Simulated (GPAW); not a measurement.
# Bulk plasmon energy and loss-function weight of zinc-blende BP from valence density and static dielectric constant

A fast electron passing through a thin section of boron phosphide loses energy mainly by setting the valence electrons into collective oscillation. Anyone reading an electron energy-loss spectrum of this semiconductor needs to know where that peak should lie and how strong it can be. We derive both from the density of valence electrons and one further number, the static dielectric constant.

## The dielectric function of one bound oscillator

Let each valence electron be held by a spring of frequency ω₀, with weak damping Γ, in a field F of long wavelength:

m₀(ẍ + Γẋ + ω₀²x) = −eF exp(−iωt)

The amplitude is

x = −(e/m₀) F / (ω₀² − ω² − iΓω)

The polarization −nex equals ε₀(ε − 1)F, where ε₀ is the vacuum permittivity. With E = ħω, E_P = ħω₀ and γ = ħΓ, this gives

ε = 1 + (ħω_p)² / (E_P² − E² − iγE)

(ħω_p)² = ħ²ne²/(ε₀m₀) = 8πn (e²/4πε₀)(ħ²/2m₀)

The approximation is that a single frequency stands for all interband transitions. Free electrons are the case E_P = 0. Without damping they have ε = 1 − ω_p²/ω², which vanishes at ω_p.

For bound electrons the static limit fixes the spring:

ε∞ = 1 + (ħω_p)²/E_P², so E_P = ħω_p/√(ε∞ − 1)

Here ε∞ is the static response of the electrons with the ions held still. Inverting ε gives

1/ε = 1 − (ħω_p)² / (E_pl² − E² − iγE)

E_pl² = (ħω_p)² + E_P² = (ħω_p)²/(1 − 1/ε∞)

The loss function L = −Im 1/ε therefore peaks at E_pl for weak damping. Binding raises the plasmon above the free-electron value.

## The sum rules

The function 1/ε − 1 is a causal response, so its real part follows from its imaginary part −L:

Re 1/ε(E) − 1 = −(1/π) P∫ L(E′)/(E′ − E) dE′, from −∞ to ∞

Since L is odd, folding the negative half onto the positive half gives

Re 1/ε(E) − 1 = −(2/π) P∫ E′L(E′)/(E′² − E²) dE′, from 0 to ∞

At E = 0 the left side is 1/ε∞ − 1, hence

∫ L dE/E = (π/2)(1 − 1/ε∞)

At high energy the electrons respond as if free, and the left side tends to (ħω_p)²/E². The right side tends to (2/π)∫E′L dE′/E², hence

∫ E L dE = (π/2)(ħω_p)²

The ratio of the two integrals is the mean of E² taken with weight L/E, and it equals E_pl² whatever the shape of the spectrum.

For a narrow peak, setting E ≈ E_pl in all but the difference E − E_pl gives a Lorentzian:

L ≈ L_max / [1 + 4(E − E_pl)²/γ²], L_max = (ħω_p)²/(γE_pl)

∫ L dE = (π/2)γL_max = (π/2)(ħω_p)²/E_pl

This area is also a ceiling. By the Schwarz inequality, (∫L dE)² cannot exceed ∫E L dE × ∫L dE/E, and the square root of that product is the single-peak area.

At six tenths of the height, 4(E − E_pl)²/γ² = 2/3. The full width there is w = γ√(2/3), so

L_max = 2√(2/3) ∫L dE / (πw)

## Numbers for boron phosphide

The crystal has the zinc-blende structure, with one boron and one phosphorus atom in the primitive cell. Their core levels lie far below the valence bands, so the count of eight valence electrons is clean.

| quantity | symbol | value | unit | origin |
| --- | --- | --- | --- | --- |
| volume of the cell | V | 23.36 | Å³ | from the cell |
| valence electrons in the cell: 1 B × 3 + 1 P × 5 | N | 8 | – | counted from the periodic table |
| origin of the cell | cell | measured (diffraction) | – | structure |
| k-point mesh of the calculation | k | 12×12×12 | – | setting of the run |
| static dielectric constant, RPA with local fields, on the mesh of the run | ε_∞ | 8.961 | – | computed [1] |
| the same without local fields | ε_IP | 9.438 | – | computed [1] |
| least gap on the mesh | E_g | 1.240 | eV | computed [2] |
| highest computed band above the valence top | E_top | 50.2 | eV | computed [2] |
| broadening | η | 0.2 | eV | setting of the run |
| width of the computed loss peak at six tenths of its height | w | 4.0 | eV | computed [1] |

[1] Computed: GPAW 26.7.0, linear response, RPA, on PBE, plane waves, PAW.

[2] Computed: GPAW 26.7.0, DFT, PBE, plane waves, PAW.

Constants: ħ^2/2m_0 = 3.81 eV Å²; e^2/4πε_0 = 14.4 eV Å; a_B = 0.52918 Å; hc = 1239.8 eV nm.

The density is

n = N/V = 8/23.36 Å³ = 0.3425 Å⁻³

The free-electron plasma energy is

ħω_p = √(8π × 0.3425 Å⁻³ × 14.4 eV Å × 3.81 eV Å²) = 21.73 eV

The units under the root combine to eV². The density parameter, the radius of the sphere holding one electron in Bohr radii, is

r_s = [3/(4π × 0.3425)]^(1/3) / 0.52918 = 1.68

This is a denser electron gas than that of ordinary simple metals. The oscillator energy is

E_P = 21.73 eV/√(8.961 − 1) = 7.702 eV

It is a mean transition energy and lies far above the least gap, which in BP is indirect. The plasmon energy follows:

E_pl = √(21.73² + 7.702²) eV = 23.05 eV

Light of this energy has the wavelength

λ = 1239.8 eV nm/23.05 eV = 53.8 nm

which lies in the extreme ultraviolet.

For the weight of the loss function we find

∫ L dE/E = (π/2)(1 − 1/8.961) = 1.40

∫ L dE = (π/2) × 21.73²/23.05 eV = 32.2 eV

With the width w = 4.0 eV taken from the computed peak, the height is

L_max = 2 × 32.2 × √(2/3)/(π × 4.0) = 4.2

| step | symbol | value | unit |
| --- | --- | --- | --- |
| valence-electron density | n | 0.3425 | 1/Å³ |
| free-electron plasma energy | ħω_p | 21.73 | eV |
| density parameter | r_s | 1.68 | – |
| oscillator energy | E_P | 7.702 | eV |
| plasmon energy, bound oscillator | E_pl | 23.05 | eV |
| static sum rule | ∫LdE/E | 1.40 | – |
| area of a single loss peak | ∫LdE | 32.2 | eV |
| height of a Lorentzian of that area whose full width at six tenths is w | L_max | 4.2 | – |
| wavelength of light at the plasmon energy | λ | 53.8 | nm |

## Against the full loss function

The reference is a calculation of the loss function in the random-phase approximation (RPA) on PBE bands, not a measurement.

| quantity | this estimate | held against | unit | estimate less reference |
| --- | --- | --- | --- | --- |
| plasmon energy, bound oscillator, against the maximum of the smoothed RPA loss function | 23.05 | 23.6 (a) | eV | −0.55 (−2.3 %) |
| free-electron value, same reference | 21.73 | 23.6 (a) | eV | −1.9 (−7.9 %) |
| static sum rule, against the integral of the computed curve up to 40 eV | 1.40 | 1.37 (a) | – | +0.030 (+2.2 %) |
| peak height, against the smoothed maximum | 4.2 | 4.4 (a) | – | −0.20 (−4.5 %) |

(a) Full calculation, as in [1].

The bound-oscillator energy is 0.55 eV low, about a seventh of the peak's width. So broad a peak fixes its maximum only to a fraction of its width, and on that scale we call this agreement, though the full calculation does place the peak somewhat above the single-oscillator value. The free-electron value is low by 1.9 eV, nearly half the width, and binding corrects it in the right direction.

The static sum rule is a check of consistency, not a test of the model: ε∞ and the loss curve come from the same RPA calculation, and causality ties them together by construction. The integral stops at 40 eV, and since L is positive it must fall short by the weight above that energy. The shortfall is about 2 %. In ∫E L dE this tail counts about three times as heavily or more, because its share there is multiplied by E²/E_pl².

The height borrows its width from the reference, so it tests only the area and the shape. The estimate is 4.5 % low although it already uses the largest area the sum rules allow. It follows that the computed peak is more compact than a Lorentzian of the same w, with less of its area in the wings.

## How far the model reaches

For BP the plasmon lies near 23 eV. Its energy-weighted strength is set by the eight valence electrons alone, and its inverse-energy weight is about nine tenths of what a metal would have.

The estimate is robust because ε∞ enters weakly:

δE_pl/E_pl = −½ (δε∞/ε∞)/(ε∞ − 1)

With ε∞ near 9, an error of 10 % in ε∞, a fair allowance for PBE bands, moves the plasmon by about 0.6 %, or between 0.1 and 0.2 eV.

The model fails where shallow d levels absorb close to the plasmon, which does not happen in BP. It also fails here for the optical spectrum, since one oscillator has no absorption edge, and for short-wave plasmons, whose energy depends on the wave vector.

## The next calculation

The next step is to correct the band energies with a quasiparticle calculation and include the attraction between electron and hole through the Bethe–Salpeter equation. The wider gap lowers ε∞ and so raises E_pl; the attraction takes part of this back. We expect a small net rise of E_pl, of the order of 0.1 eV, with a slightly smaller ∫L dE/E. The integral ∫E L dE would stay where the density puts it.

Measured cost of this study's runs, whether or not they are used above (GPAW, PBE, BP, 2 atoms, cutoff 600 eV), all on 4 MPI ranks of Intel Xeon Platinum 8259CL at 2.50GHz (Skylake/Cascade Lake), shared host:

| run | k-mesh | bands | screening cutoff | wall time |
| --- | --- | --- | --- | --- |
| SCF | 8×8×8 | – | – | 6.3 s |
| states at fixed density | 12×12×12 | 31 | – | 16 s |
| whole script | 12×12×12 | – | 50 eV | 17 s |

Each time is that of one step. Some steps read the files of earlier runs, which need not all be listed here.

[Starting structures of one or more of these runs were taken from the Crystallography Open Database.]
